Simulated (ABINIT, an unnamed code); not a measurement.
# YbP (Fm-3m): from the cell to the phonon bands, part 4 of 4

Aim: the phonon dispersion of YbP (Fm-3m), checked by a second program.

ABINIT 10.8.3; DFT PBE, scalar-relativistic, plane waves, PseudoDojo norm-conserving, 4f in core pseudopotentials.

So far, highest frequency (cm⁻¹): step 7 (interpolated phonon bands) 317.

**9. The same in the unnamed code**

A second program on the same cell, potentials, cutoff and meshes tests the implementation of the phonon response, not its convergence.

This step: DFT PBE, scalar-relativistic, plane waves, norm-conserving pseudopotentials, 4f in core (unnamed code).

input.yaml reads:

```yaml
crystal:
  lattice:
    - [0.0, 2.7756197326, 2.7756197326]
    - [2.7756197326, 0.0, 2.7756197326]
    - [2.7756197326, 2.7756197326, 0.0]
  atoms:
    - { symbol: Yb, position: [0.5, 0.5, 0.5] }
    - { symbol: P, position: [0.0, 0.0, 0.0] }
kpoints:
  mp_grid: { grid: [8, 8, 8] }
hamiltonian:
  xc: pbe
  pseudopotentials:
    kind: nc
    paw: { Yb: "pseudopotentials/pbe/nc/lanthanide_3plus/Yb.nc.paw" }
    accuracy: standard
scf:
  occupations: { method: gaussian, width: 0.27211 }
output:
  eigenvalues: true
basis:
  ecutwfc: 517.016
phonons:
  method: dfpt
  qmesh: [2, 2, 2]
  temperatures: { t_max: 1000, t_step: 50 }
  qpath:
    path:
      - [[0.0, 0.0, 0.0], [0.5, 0.0, 0.5], [0.625, 0.25, 0.625]]
      - [[0.375, 0.375, 0.75], [0.0, 0.0, 0.0], [0.5, 0.5, 0.5], [0.5, 0.25, 0.75], [0.5, 0.0, 0.5]]
    npoints: 10
  electrical_resistivity: { temperatures: [77, 300], mesh: [24, 24, 24] }
```

Started as:

```
> dft run input.yaml --threads 4 --pin off --max-ram 8192MiB --backend cpu --events-out ev --progress --plain --runs-dir out
```

Numbers of over 12 decimals in the logs are rounded to 6 here.

Log:

```text
Warning: basis.ecutwfc = 517.016 eV is below the records' recommended 680.284656 eV, and the density's cutoff is lower with it unless basis.ecutrho_ratio is high enough to keep the records' density cutoff: compare with a run at a higher cutoff
Engine: dft, aarch64-unknown-linux-gnu
Pseudopotentials: kind: nc
Pseudopotential: Yb, nc, valence charge 11, recommended cutoff 680.284656 eV (normal), <dir>
Pseudopotential: P, nc, valence charge 5, recommended cutoff 598.650497 eV (normal), P.nc.paw (PseudoDojo's, or run here from an input of PseudoDojo's; its table is named by hamiltonian.pseudopotentials.accuracy)
Functional definition: PBE
  parameter kappa = 0.804
  parameter beta = 0.066725
  exchange = pbe_x(kappa = kappa, mu = beta*pi^2/3)
  correlation = pbe_c(beta = beta)
Crystal: 2 atoms, lattice volume = 42.767 Å³
Basis set: ecut = 517.016 eV, 1139 PW (Γ), exchange–correlation on 60×60×60 points (8 copies of the dense FFT grid, shifted against one another)
Bands: 12, of which v1, the nominal top of the filled ones, is band 8 counted from 1 (7 counted from 0)
Symmetry: 48 space group operations
k-points: 29 of 512
Non-local potential: Yb, projectors of the file, l = 0: 2, l = 1: 2, l = 2: 2, l = 3: 2
Non-local potential: P, projectors of the file, l = 0: 2, l = 1: 2, l = 2: 2
Initial density: superposition of atomic densities (chi_scale 0.1, normalization cell)
Initial wavefunctions: pseudopotential atomic-orbital guess
Functional: x = pbe(κ = 0.804, μ = 0.219515), c = pbe(β = 0.066725)
SCF iter   1: F=—  HF=-1459.488868 eV  |F-HF|=—  |Δ(HF+E_count)|=         —  Δρ=4.34e-2  dr2=1.56e0  ethr=3.10e-3  ⟨swp⟩=4.9  Hψ=1882  notcnv=0
preconditioner: auto → Kerker (q_TF=auto, 2.316 Å⁻¹)  [metal: Δε(μ)=0.138 eV  Ē_g=8.635 eV  σ=0.272 eV  W_gap=0.28  n_scr=14 (ndim 8)  ℏωp=16.1 eV  f_vac=0.000  D(μ)=0.10/eV (n_scr^D=0)]
SCF iter   2: F=—  HF=-1459.167016 eV  |F-HF|=—  |Δ(HF+E_count)|=   3.22e-1  Δρ=2.32e-2  dr2=4.00e-1  ethr=3.10e-3  ⟨swp⟩=1.9  Hψ=626  notcnv=0
SCF iter   3: F=—  HF=-1459.078936 eV  |F-HF|=—  |Δ(HF+E_count)|=   8.81e-2  Δρ=4.40e-3  dr2=6.12e-3  ethr=2.50e-3  ⟨swp⟩=2.0  Hψ=568  notcnv=0
SCF iter   4: F=—  HF=-1459.082232 eV  |F-HF|=—  |Δ(HF+E_count)|=   3.30e-3  Δρ=6.15e-4  dr2=1.93e-4  ethr=3.83e-5  ⟨swp⟩=2.4  Hψ=685  notcnv=0
SCF iter   5: F=—  HF=-1459.082240 eV  |F-HF|=—  |Δ(HF+E_count)|=   7.69e-6  Δρ=1.34e-4  dr2=8.43e-6  ethr=1.21e-6  ⟨swp⟩=2.7  Hψ=550  notcnv=0
SCF iter   6: F=—  HF=-1459.082242 eV  |F-HF|=—  |Δ(HF+E_count)|=   1.79e-6  Δρ=3.58e-5  dr2=8.26e-7  ethr=5.27e-8  ⟨swp⟩=2.6  Hψ=458  notcnv=0
SCF iter   7: F=—  HF=-1459.082242 eV  |F-HF|=—  |Δ(HF+E_count)|=   1.03e-7  Δρ=6.23e-6  dr2=1.90e-8  ethr=5.17e-9  ⟨swp⟩=2.2  Hψ=457  notcnv=0
SCF iter   8: F=—  HF=-1459.082242 eV  |F-HF|=—  |Δ(HF+E_count)|=   2.86e-9  Δρ=9.03e-7  dr2=2.16e-10  ethr=1.19e-10  ⟨swp⟩=2.1  Hψ=567  notcnv=0
SCF iter   9: F=-1459.082242 eV  HF=-1459.082242 eV  |F-HF|=1.36e-12  |Δ(HF+E_count)|=  2.09e-11  Δρ=8.96e-8  dr2=2.17e-12  ethr=1.00e-12  ⟨swp⟩=6.2  Hψ=1497  notcnv=0
SCF 1 converged in 9 iterations: F = -1459.082242 eV  dr2 = 2.17e-12
Initial density: read from a saved state, or passed on in memory by an earlier SCF of this step, an earlier step, the calling program or the single point that the run made first
iter 1 solved again at ethr=1.23e-6 eV; its pass at ethr=3.10e-3 eV (dr2=1.96e-4 eV) is discarded
[...]
eigensolver tolerance schedule: the retry pair's looser diagonalisation over-reported the residual by 52472.09 of it (diagonalisation noise at an unbounded share of the residual, at the tolerance the schedule requests for it); recorded, not acted on — ethr = c·dr2/N_el stays at c = 1.0e-1
preconditioner: auto → none  [insulator: Δε(μ)=0.511 eV  Ē_g=8.000 eV  σ=0.272 eV  W_gap=0.66  n_scr=14 (ndim 8)  ℏωp=16.1 eV  f_vac=0.000  D(μ)=0.19/eV (n_scr^D=0)  ε∞_Penn≈5.0]
[...]
SCF iter   7: F=-1459.082242 eV  HF=-1459.082242 eV  |F-HF|=4.32e-12  |Δ(HF+E_count)|=  3.64e-12  Δρ=9.70e-8  dr2=6.22e-12  ethr=1.00e-12  ⟨swp⟩=1.9  Hψ=523  notcnv=0
SCF 2 converged in 7 iterations: F = -1459.082242 eV  dr2 = 6.22e-12
phonons: the bands overlap, so this run is a metal and interpolates without the dipole-dipole term. If the crystal is really an insulator or semiconductor, its LO-TO splitting is missing
NSCF: frozen V_eff on 29 k-points
NSCF: frozen V_eff on 59 k-points
DFPT response loops at q = (0, 0, 0) (fractional): preconditioner auto → Kerker (q_TF=auto, 2.316 Å⁻¹) (partly filled bands, converged f_vac=0.000); β = 1.00, the filter's whole step (`scf.mixing.beta` (0.50) is not read by the response loops under this deck's `scf.mixing.preconditioner`; to damp them name `kerker` or `kerker_dos`, under which they read `scf.mixing.beta`, and type it under 1.00, their step now; both keys bind the ground state too); Broyden in place of MSR1
NSCF: frozen V_eff on 300 k-points
DFPT response loops at q = (0, 0, -0.5) (fractional): mixed as the last ones told, above
NSCF: frozen V_eff on 190 k-points
DFPT response loops at q = (0, -0.5, -0.5) (fractional): mixed as the last ones told, above
SCF iter   1: F=—  HF=-1459.488868 eV  |F-HF|=—  |Δ(HF+E_count)|=         —  Δρ=4.34e-2  dr2=1.56e0  ethr=3.10e-3  ⟨swp⟩=4.9  Hψ=1882  notcnv=0
SCF iter   2: F=—  HF=-1459.167016 eV  |F-HF|=—  |Δ(HF+E_count)|=   3.22e-1  Δρ=2.32e-2  dr2=4.00e-1  ethr=3.10e-3  ⟨swp⟩=1.9  Hψ=626  notcnv=0
SCF iter   3: F=—  HF=-1459.078936 eV  |F-HF|=—  |Δ(HF+E_count)|=   8.81e-2  Δρ=4.40e-3  dr2=6.12e-3  ethr=2.50e-3  ⟨swp⟩=2.0  Hψ=568  notcnv=0
SCF iter   4: F=—  HF=-1459.082232 eV  |F-HF|=—  |Δ(HF+E_count)|=   3.30e-3  Δρ=6.15e-4  dr2=1.93e-4  ethr=3.83e-5  ⟨swp⟩=2.4  Hψ=685  notcnv=0
SCF iter   5: F=—  HF=-1459.082240 eV  |F-HF|=—  |Δ(HF+E_count)|=   7.69e-6  Δρ=1.34e-4  dr2=8.43e-6  ethr=1.21e-6  ⟨swp⟩=2.7  Hψ=550  notcnv=0
SCF iter   6: F=—  HF=-1459.082242 eV  |F-HF|=—  |Δ(HF+E_count)|=   1.79e-6  Δρ=3.58e-5  dr2=8.26e-7  ethr=5.27e-8  ⟨swp⟩=2.6  Hψ=458  notcnv=0
SCF iter   7: F=—  HF=-1459.082242 eV  |F-HF|=—  |Δ(HF+E_count)|=   1.03e-7  Δρ=6.23e-6  dr2=1.90e-8  ethr=5.17e-9  ⟨swp⟩=2.2  Hψ=457  notcnv=0
SCF iter   8: F=—  HF=-1459.082242 eV  |F-HF|=—  |Δ(HF+E_count)|=   2.86e-9  Δρ=9.03e-7  dr2=2.16e-10  ethr=1.19e-10  ⟨swp⟩=2.1  Hψ=567  notcnv=0
SCF iter   9: F=-1459.082242 eV  HF=-1459.082242 eV  |F-HF|=1.36e-12  |Δ(HF+E_count)|=  1.57e-11  Δρ=8.93e-8  dr2=2.12e-12  ethr=1.00e-12  ⟨swp⟩=3.0  Hψ=906  notcnv=0
SCF 3 converged in 9 iterations: F = -1459.082242 eV  dr2 = 2.12e-12
NSCF: frozen V_eff on 29 k-points
NSCF: frozen V_eff on 29 k-points
[...]
SCF converged after 9 iterations
Free energy (F): -1459.082242 eV
Harris-Foulkes:  -1459.082242 eV  (|F-HF|=1.36e-12)
Internal energy: -1459.075316 eV  (E = F + TS)
E sigma→0 (E₀):  -1459.078779 eV
Entropy (-TS):   -0.006925 eV (-3.463 meV/atom)
Fermi energy:    9.912246 eV
--- Per-component energies (eV) ---
  E_band       = -134.141373
  E_kinetic    = 389.369088
  E_local      = -645.186037  (includes V_loc(G=0)·N_el)
  E_nonlocal   = -1.898625
  E_hartree    = 200.169209
  E_xc         = -377.877281
  E_vxc        = -276.764196  (∫ρ·V_xc dr)
  E_ewald      = -1023.651671
  E_smearing   = -0.006925  (= −TS)
  E_closure    = -0.000000  (closes the sum)
  Σ components = -1459.082242   (vs F -1459.082242, Δ=0.00e0)
--- Band table (eV; the first three rows and the last of 29) ---
  k-point 0: bands = [... 4 lower, -0.9746, 10.4415, 10.4415, 10.4415, 11.6153, 11.6153, 11.6153, 12.4252]
  k-point 1: bands = [... 4 lower, -0.7578, 9.1214, 9.6592, 9.6592, 11.9642, 11.9642, 12.0280, 13.4524]
  k-point 2: bands = [... 4 lower, -0.1657, 7.2764, 8.7003, 8.7003, 12.3885, 12.7532, 12.7532, 15.3279]
  k-point 28: bands = [... 4 lower, 0.7520, 7.3558, 7.3981, 7.3981, 13.1799, 13.1799, 13.6879, 15.7200]
--- Phonons (Γ-DFPT): 2 representative perturbations + reference (Σ response iterations 7) ---
  ASR residual: 6.268e-5 → 0.000e0 eV/Å²; symmetrization residual: 1.352e-7 eV/Å²
  ASR residual per site (eV/Å²): 6.27e-5 1.08e-5
  Γ frequencies (cm⁻¹): 0.00 0.00 0.00 236.02 236.02 236.02
--- Phonons (arbitrary-q DFPT): 3 irreducible q on the 2×2×2 mesh ---
  q = [0.0000, 0.0000, 0.0000] (star 1, of the zone-centre solve; hermiticity 5.02e-8, symmetrization 1.17e-14): -0.00 0.00 0.00 236.02 236.02 236.02
  q = [0.0000, 0.0000, -0.5000] (star 4, 2 solved perturbations on 150 of 512 k-point pairs; hermiticity 2.59e-14, symmetrization 4.63e-14, the responses' own estimated error 2.8e-7 eV/Å²): 96.19 96.19 155.45 256.88 256.88 317.28
  q = [0.0000, -0.5000, -0.5000] (star 3, 4 solved perturbations in 308 linear systems a pass and spin channel, the states on 95 of 512 k-point pairs; hermiticity 1.52e-9, symmetrization 7.36e-14, the responses' own estimated error 2.8e-7 eV/Å²): 83.36 83.36 104.07 246.91 246.91 288.05
  sum rule: each row above includes the acoustic sum rule's correction from the zone centre's row sums; it moved no ω² by more than (0.31 cm⁻¹)²
  mesh force constants: q→R imaginary residual 2.73e-17; ASR residual 6.268e-5 → 0.000e0 eV/Å²; symmetrization residual 7.994e-15 eV/Å²
  interpolated dispersion: 62 rows × 6 modes
  density of states and harmonic sums: on the 20×20×20 q-mesh, interpolated from the force constants of a 2×2×2 supercell (no non-analytic term)
  largest difference from the sums on the solved wave vectors: F 7.37e-2 eV, S 1.06e-4 and C_V 3.23e-5 eV/K
  zero-point energy: 0.068043 eV/cell   skipped modes (ω ≤ 0): 3   left out of the sums: 6.25e-5 of the cell's modes: C_V's classical limit lies that fraction below 3 k_B per atom; for a crystal, a wire or a layer, F and S can be off by more, and a phonons.interpolated_qmesh denser along its periods is the remedy for the sampling
--- Electrical resistivity: potentials and phonons of a 2×2×2 supercell ---
  scattering by harmonic phonons alone, with no dipole-dipole term; scattering by other electrons, impurities, surfaces and spin disorder is left out, and so is spin–orbit coupling
  the resistivity is that of a variational response, whose dependence on the energy is improved iteratively
  at the Fermi level of each mesh (of a tensor a third of its trace):
           mesh   spin    states/(eV spin)  plasma energy (eV)         λ      λ_tr    ħω_log (meV)
       24×24×24                     0.0999              2.4682    0.1076    0.1150          24.233
       12×12×12                     0.0990              2.3118    0.1055    0.1112          24.688
          6×6×6                     0.1203              1.9281    0.1184    0.1193          26.047
  resistivity on the deck's mesh, µΩ·cm:
     T (K)       trace/3  mesh converged            xx            yy            zz    lowest order   relaxation time
     77.00      1.5060e0              no      1.5060e0      1.5060e0      1.5060e0        1.9164e0          1.4808e0
    300.00      2.0255e1              no      2.0255e1      2.0255e1      2.0255e1        2.0691e1          1.9320e1
  mean free path at 77 K (of a tensor a third of its trace): 449 nm by what each carries, 386 by the Fermi surface alone
  Hall coefficient in a weak field at 77 K (a third of the trace): 1.268e-9 m³/C (as a tensor it moves by 14.5 % between the two finest meshes); by each state's relaxation time: 5.197e-10 m³/C; by a constant relaxation time: -9.539e-10 m³/C
  mean free path at 300 K (of a tensor a third of its trace): 30.3 nm by what each carries, 28.7 by the Fermi surface alone
  Hall coefficient in a weak field at 300 K (a third of the trace): (none: it, or that of a finer mesh, parts from a neighbouring mesh's by over half of the finer one's) (as a tensor it moves by 292.7 % between the two finest meshes); by each state's relaxation time: -2.485e-10 m³/C; by a constant relaxation time: -1.005e-9 m³/C
  the resistivity times a path that all electrons share, by the Fermi surface of the deck's mesh alone (a third of the trace): 5.807e-15 Ω·m²
  not converged in the mesh (λ; λ_tr; the resistivity at 77 K by 10.27 %; the resistivity at 300 K by 9.25 %): between neighbouring meshes, the two finest first, λ moves by 1.90 % and 12.17 %, λ_tr by 3.28 % and 7.25 % and the resistivity by up to 10.27 % and 52.44 %; an estimate, no bound, puts it up to 1.7e-8 % above the Boltzmann equation's exact value after up to 4 iterations (at most 30 are made, fewer where the estimate is under 1.0e-6 % of each spin channel's own resistivity)
  vibrations of 8 cells: unjudged by the run; compare a larger repeat
  the changes of the potential over all sites missed a rigid shift's by 0.00 % (the site terms' by 0.00 %)
  at the force constants' own smearing the fine mesh and the k-points of their solves give squared frequencies that differ by 2.3 % of the larger at the most, at (0, 0, 0)
```

The job ended after 32 s (4 threads of Arm Neoverse V1, shared host; peak memory 0.92 GiB; 2 min of CPU time).

Read from the output:

```
sum-rule residual before enforcement             : 6.27e-5 eV/Å²
mean frequency                                   : 182.9 cm⁻¹
Debye temperature (second moment)                : 375 K
logarithmic mean frequency                       : 160.8 cm⁻¹
highest optical zone-centre mode (no LO-TO term) : 236.0 cm⁻¹
lowest optical zone-centre mode                  : 236.0 cm⁻¹
zero-point energy per atom                       : 34.02 meV
heat capacity at 300 K                           : 23.13 J/(mol atoms K)
vibrational entropy at 300 K                     : 32.37 J/(mol atoms K)
```

**10. The two compared: ABINIT PseudoDojo and the unnamed code, PseudoDojo**

Numbers from this step:

```
root-mean-square difference             : 0.02 cm⁻¹
largest difference                      : 0.03 cm⁻¹
root-mean-square difference on the path : 0 cm⁻¹
largest difference on the path          : 0.1 cm⁻¹
```

The interpolated bands of the two lie on top of each other.

At the solved wavevectors the largest difference (acoustic modes at Γ apart) is 0.009 % of the highest mode.

**11. Summary of results**

* space group after relaxation: Fm-3m
* volume per atom: 21.4 Å³
* highest optical zone-centre mode (no LO-TO term): 236 cm⁻¹
* q mesh: 2×2×2
* lowest mode on the q mesh (acoustic ones at the zone centre apart): 83.4 cm⁻¹
* zero-point energy per atom: 34.0 meV
* heat capacity at 300 K: 23.1 J/(mol atoms K)
* vibrational entropy at 300 K: 32.4 J/(mol atoms K)
* imaginary modes on the q mesh: none
* largest difference from the unnamed code, PseudoDojo: 0.03 cm⁻¹

YbP (Fm-3m) is dynamically stable on the 2×2×2 mesh; its spectrum reaches 317 cm⁻¹. At the PBE level the optical modes of YbP (Fm-3m) at the zone centre lie at 236 cm⁻¹. The base run prints -3.6 GPa, mostly the error of a finite basis; the relaxation, with a smoothed and higher cutoff, had brought the cell to rest. An error of this size shows a cutoff that is short for these files. ABINIT PseudoDojo and the unnamed code, PseudoDojo agree to 0.03 cm⁻¹ (0.009 % of the highest mode compared) on all solved modes but the acoustic ones at Γ, without the LO-TO term. These are harmonic frequencies at zero temperature: anharmonic shifts and linewidths and thermal expansion are left out. Spin-orbit coupling is left out, which can matter for the heavy elements here. In a metal the frequencies hang on the k mesh and the smearing, most of all near Kohn anomalies. The 4f electrons are frozen in the core as for a trivalent ion, so their moments and any magnetic order are left out. The unnamed code warns that the cutoff lies 24 % under the one recommended for these files; agreement at one cutoff is not convergence. Electron-phonon sums were run after this but are left out, since no second program bore their λ out within 30 %; a λ that a log prints is not taken as a result. The q mesh stands for a supercell only 7.9 Å across, so branches between the solved wavevectors are rough.

[Host names and launcher messages were left out of these logs when they were recorded.]

[Logs are printed without paths, hosts, clocks, repeated set-up lines and the standing remarks that a program may print on its own settings, such as how far it seeks lower states.]

[Hosts, paths, dates, database ids (printed as entryN), source tags and the programs' standing remarks are cut or masked in the printed files.]
